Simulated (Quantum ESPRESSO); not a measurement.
Entries from a set of simulations; values are calculated unless marked as measured.

CaO (Lime): optical spectrum from first principles. Symmetry: Fm-3m, No. 225, cubic system. Conventional cell: a = 4.813 Å, b = 4.813 Å, c = 4.813 Å, α = 90.00°, β = 90.00°, γ = 90.00°. Ca has 6 O at 2.41 Å nearest. Nearest to O lie 6 Ca at 2.41 Å. Farther neighbours and most contacts between anions are not listed. The calculation used DFT, PBE, plane waves with norm-conserving potentials (PseudoDojo), scalar-relativistic, independent-particle optical response without local fields and without the non-local commutator (and 2 further levels or steps) in Quantum ESPRESSO 7.5, with response mesh 12×12×12, line width 0.3 eV, cutoff 90 Ry in one of its runs. The electronic dielectric constant ε∞, mean over x, y and z (by symmetry where fewer were run) (independent particles) is 4.83, the main peak of Im epsilon, first axis is 9.49 eV and the centre of weight of the strongest loss peak in the window, first axis is 12.6 eV. It took 4 runs, 4.5 min in all on 4 MPI ranks of Arm Neoverse V2, shared host (the runs of this entry). At this level (PBE, independent particles) CaO has ε∞ = 4.83 and n = 2.21 at 1550 nm, and Im ε peaks at 9.5 eV. Distinct maxima of Im ε, read by a parabola through the highest points, lie at 8.56 eV (7.9), 9.49 eV (10), 15.06 eV (1.8) and 18.57 eV (1.2). Excitons and phonon-assisted transitions are missing, and so are local fields; PBE gaps are as a rule too small, which pulls the onset down and ε∞ up. epsilon.x leaves out the commutator of the non-local potential, so its intensities are off, as a rule too high.

```
Ca O
1.0
     0.00000    2.40650    2.40650
     2.40650    0.00000    2.40650
     2.40650    2.40650    0.00000
Ca O
1 1
Direct
  0.00000 0.00000 0.00000
  0.50000 0.50000 0.50000
```

[Machine, clock, banner and «Message from routine» lines are left out of the logs.]

[Logs are printed without paths, hosts, clocks, repeated set-up lines and the standing remarks that a program may print on its own settings, such as how far it seeks lower states.]

[Hosts, paths, dates, database ids (printed as entryN), source tags and the programs' standing remarks are cut or masked in the printed files.]
